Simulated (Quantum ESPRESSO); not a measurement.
# H (I4/mmm): converging a phonon run

Wanted: convergence of the phonon frequencies of H (I4/mmm).

Main program and level: Quantum ESPRESSO 7.5; DFT LDA, scalar-relativistic, plane waves, PseudoDojo norm-conserving pseudopotentials.

## Step 1: Starting point

Symmetry: I4/mmm, No. 139, tetragonal system. The conventional cell has a = 3.383 Å, b = 3.383 Å, c = 4.117 Å, α = 90.00°, β = 90.00°, γ = 90.00°. Nearest to H lie 1 H at 0.74 Å.

Coordinates:

```cif
data_structure
_symmetry_space_group_name_H-M 'I4/mmm'
_symmetry_Int_Tables_number 139
_cell_length_a 3.3831
_cell_length_b 3.3831
_cell_length_c 4.1169
_cell_angle_alpha 90.000
_cell_angle_beta 90.000
_cell_angle_gamma 90.000
_cell_volume 47.12
loop_
_atom_site_label
_atom_site_type_symbol
_atom_site_symmetry_multiplicity
_atom_site_Wyckoff_symbol
_atom_site_fract_x
_atom_site_fract_y
_atom_site_fract_z
_atom_site_occupancy
H1 H 4 e 0.00000 0.00000 0.90986 1
```

## Step 2: A probe with smearing

A cheap run with smearing and empty bands tells whether the crystal has a gap, which decides between fixed occupations and smearing later on.

The input, probe.in:

```
&CONTROL
  calculation = 'scf'
  prefix      = 'x'
  outdir      = './tmp'
  pseudo_dir  = './pseudo'
  tprnfor     = .true.
  tstress     = .true.
  verbosity   = 'high'
/
&SYSTEM
  ibrav       = 0
  nat         = 2
  ntyp        = 1
  ecutwfc     = 74.0
  occupations = 'smearing'
  smearing    = 'gaussian'
  degauss     = 0.01
/
&ELECTRONS
  conv_thr         = 1.0d-07
  mixing_beta      = 0.7
  electron_maxstep = 100
/
ATOMIC_SPECIES
 H       1.0080  H.upf
CELL_PARAMETERS angstrom
    -1.691534470    1.691534470    2.058473990
     1.691534470   -1.691534470    2.058473990
     1.691534470    1.691534470   -2.058473990
ATOMIC_POSITIONS crystal
 H      0.909862290   0.909862290   0.000000000
 H      0.090137710   0.090137710   0.000000000
K_POINTS automatic
 8 8 8 0 0 0
```

Launch:

```bash
$ OMP_NUM_THREADS=1 mpirun -n 4 pw.x -nk 4 -in probe.in > probe.out
```

Output:

```text
[banners, grids, parts of the stress and lines that vanish by symmetry left out]
Program PWSCF v.7.5
     Message from routine setup:
     using ibrav=0 with symmetry is DISCOURAGED, use correct ibrav instead
[...]
kinetic-energy cutoff     =      74.0000  Ry
     charge density cutoff     =     296.0000  Ry
     scf convergence threshold =      1.0E-07
[...]
Exchange-correlation= SLA  PW   NOGX NOGC
                           (   1   4   0   0   0   0   0)
[...]
16 Sym. Ops., with inversion, found
[...]
(     0          1          0      )
                  (     0          0          1      )
[...]
( -0.0000000  1.0000000 -0.0000000 )
                  ( -0.0000000 -0.0000000  1.0000000 )
[...]
(     1          0          0      )
                  (    -1         -1         -1      )
[...]
( -0.0000000  0.0000000 -1.0000000 )
[...]
(    -1         -1         -1      )
                  (     0          1          0      )
[...]
( -1.0000000 -0.0000000  0.0000000 )
                  (  0.0000000  0.0000000 -1.0000000 )
[...]
number of k points=    59  Gaussian smearing, width (Ry)=  0.0100
[...]
End of self-consistent calculation
[...]
the Fermi energy is    -4.5565 ev
!    total energy              =      -2.28029613 Ry
[...]
convergence has been achieved in   4 iterations
[...]
atom    1 type  1   force =     0.00000000   -0.00000000   -0.03566148
     atom    2 type  1   force =    -0.00000000    0.00000000    0.03566148
[...]
Total force =     0.050433     Total SCF correction =     0.000072
[...]
total   stress  (Ry/bohr**3)                   (kbar)     P=        8.33
[...]
XML data file, charge density, pseudopotentials, collected wavefunctions

   JOB DONE.
```

It took 2.8 s on 4 MPI ranks of Arm Neoverse N1, shared host; 11 s of CPU time.

This step gave:

| Quantity | Value |
| --- | --- |
| volume per atom | 11.78 Å³ |
| pressure | 0.8333 GPa |
| gap on the k-mesh | 8.312 eV |

A gap of 8.3 eV opens on this mesh, so the crystal is taken as an insulator; the start stands at 0.83 GPa.

## Step 3: Relaxation

Frequencies change by per cents with a per cent of volume, so the structure is first brought to rest at this level of theory.

The input, relax.in:

```
&CONTROL
  calculation   = 'vc-relax'
  prefix        = 'x'
  outdir        = './tmp'
  pseudo_dir    = './pseudo'
  tprnfor       = .true.
  tstress       = .true.
  forc_conv_thr = 2.0d-05
  etot_conv_thr = 1.0d-07
  nstep         = 40
/
&SYSTEM
  ibrav       = 0
  nat         = 2
  ntyp        = 1
  ecutwfc     = 74.0
  occupations = 'fixed'
  nbnd        = 3
/
&ELECTRONS
  conv_thr         = 1.0d-11
  mixing_beta      = 0.7
  electron_maxstep = 100
/
&IONS
/
&CELL
  press_conv_thr = 0.2
/
ATOMIC_SPECIES
 H       1.0080  H.upf
CELL_PARAMETERS angstrom
    -1.691534470    1.691534470    2.058473990
     1.691534470   -1.691534470    2.058473990
     1.691534470    1.691534470   -2.058473990
ATOMIC_POSITIONS crystal
 H      0.909862290   0.909862290   0.000000000
 H      0.090137710   0.090137710   0.000000000
K_POINTS automatic
 10 10 10 0 0 0
```

Launch:

```bash
$ OMP_NUM_THREADS=1 mpirun -n 4 pw.x -nk 4 -in relax.in > relax.out
```

Output:

```text
[banners, grids, parts of the stress and lines that vanish by symmetry left out]
[banner, memory and clock lines left out]
Program PWSCF v.7.5

[...]
kinetic-energy cutoff     =      74.0000  Ry
     charge density cutoff     =     296.0000  Ry
     scf convergence threshold =      1.0E-11
[...]
energy convergence thresh.=      1.0E-07
     force convergence thresh. =      2.0E-05
     press convergence thresh. =      2.0E-01
     Exchange-correlation= SLA  PW   NOGX NOGC
                           (   1   4   0   0   0   0   0)
[...]
16 Sym. Ops., with inversion, found
[...]
number of k points=   102
[...]
End of self-consistent calculation
[...]
highest occupied, lowest unoccupied level (ev):    -7.8360    0.4749
!    total energy              =      -2.28029617 Ry
[...]
convergence has been achieved in   6 iterations
[...]
atom    1 type  1   force =     0.00000000    0.00000000   -0.03572298
     atom    2 type  1   force =    -0.00000000   -0.00000000    0.03572298
     Total force =     0.050520     Total SCF correction =     0.000000
[...]
total   stress  (Ry/bohr**3)                   (kbar)     P=        8.26
[...]
number of bfgs steps    =   0
[...]
CELL_PARAMETERS (angstrom)
[...]
ATOMIC_POSITIONS (crystal)
H                0.9052705910        0.9052705910       -0.0000000000
H                0.0947294090        0.0947294090       -0.0000000000
[...]
New effective cutoffs (rho, wfc):  296.32   74.18
[...]
End of self-consistent calculation
[...]
highest occupied, lowest unoccupied level (ev):    -7.5585    0.3097
!    total energy              =      -2.28087279 Ry
[...]
convergence has been achieved in   5 iterations
[...]
atom    1 type  1   force =    -0.00000000   -0.00000000    0.01841645
     atom    2 type  1   force =     0.00000000    0.00000000   -0.01841645
     Total force =     0.026045     Total SCF correction =     0.000001
[...]
total   stress  (Ry/bohr**3)                   (kbar)     P=      -15.95
[...]
number of bfgs steps    =   1
[...]
CELL_PARAMETERS (angstrom)
[...]
ATOMIC_POSITIONS (crystal)
H                0.9067704536        0.9067704536       -0.0000000000
H                0.0932295464        0.0932295464       -0.0000000000
[...]
New effective cutoffs (rho, wfc):  296.84   74.31
[...]
End of self-consistent calculation
[...]
highest occupied, lowest unoccupied level (ev):    -7.6423    0.3720
!    total energy              =      -2.28119537 Ry
[...]
convergence has been achieved in   5 iterations
[...]
atom    1 type  1   force =     0.00000000    0.00000000    0.00103086
     atom    2 type  1   force =    -0.00000000   -0.00000000   -0.00103086
     Total force =     0.001458     Total SCF correction =     0.000000
[...]
total   stress  (Ry/bohr**3)                   (kbar)     P=       -7.90
[...]
number of bfgs steps    =   2
[...]
CELL_PARAMETERS (angstrom)
[...]
ATOMIC_POSITIONS (crystal)
[...]
New effective cutoffs (rho, wfc):  297.74   74.54
[...]
End of self-consistent calculation
[...]
highest occupied, lowest unoccupied level (ev):    -7.6417    0.3847
!    total energy              =      -2.28123111 Ry
[...]
atom    1 type  1   force =     0.00000000    0.00000000    0.00055712
     atom    2 type  1   force =    -0.00000000   -0.00000000   -0.00055712
     Total force =     0.000788     Total SCF correction =     0.000000
[...]
total   stress  (Ry/bohr**3)                   (kbar)     P=       -0.51
[...]
number of bfgs steps    =  26
[...]
highest occupied, lowest unoccupied level (ev):    -6.1321    1.0664
!    total energy              =      -2.28351746 Ry
[...]
convergence has been achieved in   4 iterations
[...]
atom    1 type  1   force =     0.00000000    0.00000000    0.00043648
     atom    2 type  1   force =    -0.00000000   -0.00000000   -0.00043648
     Total force =     0.000617     Total SCF correction =     0.000000
[...]
total   stress  (Ry/bohr**3)                   (kbar)     P=       -0.40
[...]
number of bfgs steps    =  27
[...]
highest occupied, lowest unoccupied level (ev):    -6.1265    1.0670
!    total energy              =      -2.28351764 Ry
[...]
convergence has been achieved in   4 iterations
[...]
atom    1 type  1   force =     0.00000000    0.00000000    0.00028516
     atom    2 type  1   force =    -0.00000000   -0.00000000   -0.00028516
     Total force =     0.000403     Total SCF correction =     0.000000
[...]
total   stress  (Ry/bohr**3)                   (kbar)     P=       -0.26
[...]
number of bfgs steps    =  28
[...]
New effective cutoffs (rho, wfc):  427.93  107.10
[...]
highest occupied, lowest unoccupied level (ev):    -6.1182    1.0680
!    total energy              =      -2.28351777 Ry
[...]
convergence has been achieved in   4 iterations
[...]
Total force =     0.000088     Total SCF correction =     0.000000
[...]
total   stress  (Ry/bohr**3)                   (kbar)     P=       -0.06
[...]
number of bfgs steps    =  29
[...]
CELL_PARAMETERS (angstrom)
[...]
ATOMIC_POSITIONS (crystal)
[...]
New effective cutoffs (rho, wfc):  427.88  107.09
[...]
End of self-consistent calculation
[...]
highest occupied, lowest unoccupied level (ev):    -6.1160    1.0682
!    total energy              =      -2.28351777 Ry
[...]
convergence has been achieved in   4 iterations
[...]
Total force =     0.000000     Total SCF correction =     0.000000
[...]
total   stress  (Ry/bohr**3)                   (kbar)     P=        0.00
[...]
bfgs converged in  31 scf cycles and  30 bfgs steps
[...]
End of BFGS Geometry Optimization
     Final enthalpy           =      -2.2835177740 Ry
     File ./tmp/x.bfgs deleted, as requested
[...]
CELL_PARAMETERS (angstrom)
[...]
ATOMIC_POSITIONS (crystal)
H                0.9001808384        0.9001808384        0.0000000000
H                0.0998191616        0.0998191616        0.0000000000
[...]
Final scf calculation at the relaxed structure.
[...]
kinetic-energy cutoff     =      74.0000  Ry
     charge density cutoff     =     296.0000  Ry
     scf convergence threshold =      1.3E-13
[...]
press convergence thresh. =      2.0E-01
     Exchange-correlation= SLA  PW   NOGX NOGC
                           (   1   4   0   0   0   0   0)
[...]
16 Sym. Ops., with inversion, found
[...]
number of k points=   102
[...]
End of self-consistent calculation
[...]
highest occupied, lowest unoccupied level (ev):    -6.1158    1.0683
!    total energy              =      -2.28349379 Ry
[...]
convergence has been achieved in   7 iterations
[...]
atom    1 type  1   force =    -0.00000000   -0.00000000   -0.00000744
     atom    2 type  1   force =     0.00000000    0.00000000    0.00000744
     Total force =     0.000011     Total SCF correction =     0.000000
[...]
total   stress  (Ry/bohr**3)                   (kbar)     P=       -0.30
[...]
XML data file, charge density, pseudopotentials, collected wavefunctions
```

Run time: 64 s. Hardware: 4 MPI ranks.

Step by step (22 of 32):

```csv
step,energy less that of the first step (eV),largest force (eV/Å),pressure (GPa),volume (Å³)
1,0.0000,0.9185,0.83,23.56
2,-0.0078,0.4735,-1.59,23.66
4,-0.0127,0.0390,-0.67,23.43
5,-0.0134,0.0835,-0.60,23.27
7,-0.0157,0.1687,-0.44,22.70
8,-0.0178,0.2192,-0.34,22.20
10,-0.0250,0.3585,-0.01,20.39
11,-0.0305,0.4601,0.34,18.86
13,-0.0381,0.5646,1.35,15.62
14,-0.0409,0.3711,1.04,15.18
16,-0.0432,0.0105,0.00,15.26
17,-0.0432,0.0177,-0.03,15.27
19,-0.0433,0.0309,-0.07,15.28
20,-0.0433,0.0377,-0.09,15.28
22,-0.0434,0.0516,-0.14,15.30
23,-0.0436,0.0564,-0.15,15.30
25,-0.0438,0.0386,-0.12,15.30
26,-0.0438,0.0243,-0.08,15.29
28,-0.0438,0.0112,-0.04,15.27
29,-0.0438,0.0073,-0.03,15.26
31,-0.0438,0.0000,0.00,15.25
32,-0.0435,0.0002,-0.03,15.25
```

```csv
cell as run,before,after,change
a (Å),3.156,2.770,-12.2 %
b (Å),3.156,2.770,-12.2 %
c (Å),3.156,2.770,-12.2 %
α (°),115.18,119.00,+3.3 %
β (°),115.18,119.00,+3.3 %
γ (°),98.58,91.74,-6.9 %
volume (Å³/atom),11.78,7.62,-35.3 %
```

The atoms that moved most (Å, as changes of fractional coordinates times the final cell):

```csv
atom,dx,dy,dz,length
H1,0.000,0.000,-0.037,0.037
H2,0.000,0.000,0.037,0.037
```

The relaxed structure:

```cif
data_structure
_symmetry_space_group_name_H-M 'P 1'
_symmetry_Int_Tables_number 1
_cell_length_a 2.7700
_cell_length_b 2.7700
_cell_length_c 2.7700
_cell_angle_alpha 118.999
_cell_angle_beta 118.999
_cell_angle_gamma 91.742
_cell_volume 15.25
loop_
_atom_site_label
_atom_site_type_symbol
_atom_site_fract_x
_atom_site_fract_y
_atom_site_fract_z
_atom_site_occupancy
H1 H 0.90018 0.90018 0.00000 1
H2 H 0.09982 0.09982 0.00000 1
```

The last row of the table of steps is pw.x's closing run on a basis chosen anew for the final cell, so its energy can jump.

Numbers from this step:

```
volume per atom   : 7.624 Å³
pressure          : -0.03 GPa
gap on the k-mesh : 7.184 eV
```

The volume changes by -35.3 % from the cell with which this run began.

## Step 4: Ground state

Perturbation theory inherits every error of the wavefunctions, so the threshold is set near the limit of the arithmetic. With a gap, occupations are fixed, which also allows the response to an electric field.

The input, scf.in:

```
&CONTROL
  calculation = 'scf'
  prefix      = 'x'
  outdir      = './tmp'
  pseudo_dir  = './pseudo'
  tprnfor     = .true.
  tstress     = .true.
/
&SYSTEM
  ibrav       = 0
  nat         = 2
  ntyp        = 1
  ecutwfc     = 74.0
  occupations = 'fixed'
  nbnd        = 3
/
&ELECTRONS
  conv_thr         = 1.0d-12
  mixing_beta      = 0.7
  electron_maxstep = 100
/
ATOMIC_SPECIES
 H       1.0080  H.upf
CELL_PARAMETERS angstrom
    -1.405886566    1.405886566    1.928668408
     1.405886566   -1.405886566    1.928668408
     1.405886566    1.405886566   -1.928668408
ATOMIC_POSITIONS crystal
 H      0.900180838   0.900180838   0.000000000
 H      0.099819162   0.099819162   0.000000000
K_POINTS automatic
 12 12 12 0 0 0
```

Launch:

```bash
$ OMP_NUM_THREADS=1 mpirun -n 4 pw.x -nk 4 -in scf.in > scf.out
```

Output:

```text
[banners, grids, parts of the stress and lines that vanish by symmetry left out]
[banner, memory and clock lines left out]
Program PWSCF v.7.5

[...]
kinetic-energy cutoff     =      74.0000  Ry
     charge density cutoff     =     296.0000  Ry
     scf convergence threshold =      1.0E-12
[...]
Exchange-correlation= SLA  PW   NOGX NOGC
                           (   1   4   0   0   0   0   0)
[...]
16 Sym. Ops., with inversion, found
[...]
number of k points=   163
[...]
End of self-consistent calculation
[...]
highest occupied, lowest unoccupied level (ev):    -6.1158    1.0683
!    total energy              =      -2.28349383 Ry
[...]
convergence has been achieved in   7 iterations
[...]
atom    1 type  1   force =     0.00000000    0.00000000   -0.00000768
     atom    2 type  1   force =    -0.00000000   -0.00000000    0.00000768
     Total force =     0.000011     Total SCF correction =     0.000000
[...]
total   stress  (Ry/bohr**3)                   (kbar)     P=       -0.30
[...]
XML data file, charge density, pseudopotentials, collected wavefunctions
```

Run time: 3.8 s. Hardware: 4 MPI ranks.

The cell stands at -0.03 GPa, close enough for phonons.

(Part 1 of 8 ends here.)

[Host names and launcher messages were left out of these logs when they were recorded.]

[Logs are printed without paths, hosts, clocks, repeated set-up lines and the standing remarks that a program may print on its own settings, such as how far it seeks lower states.]

[Hosts, paths, dates, database ids (printed as entryN), source tags and the programs' standing remarks are cut or masked in the printed files.]
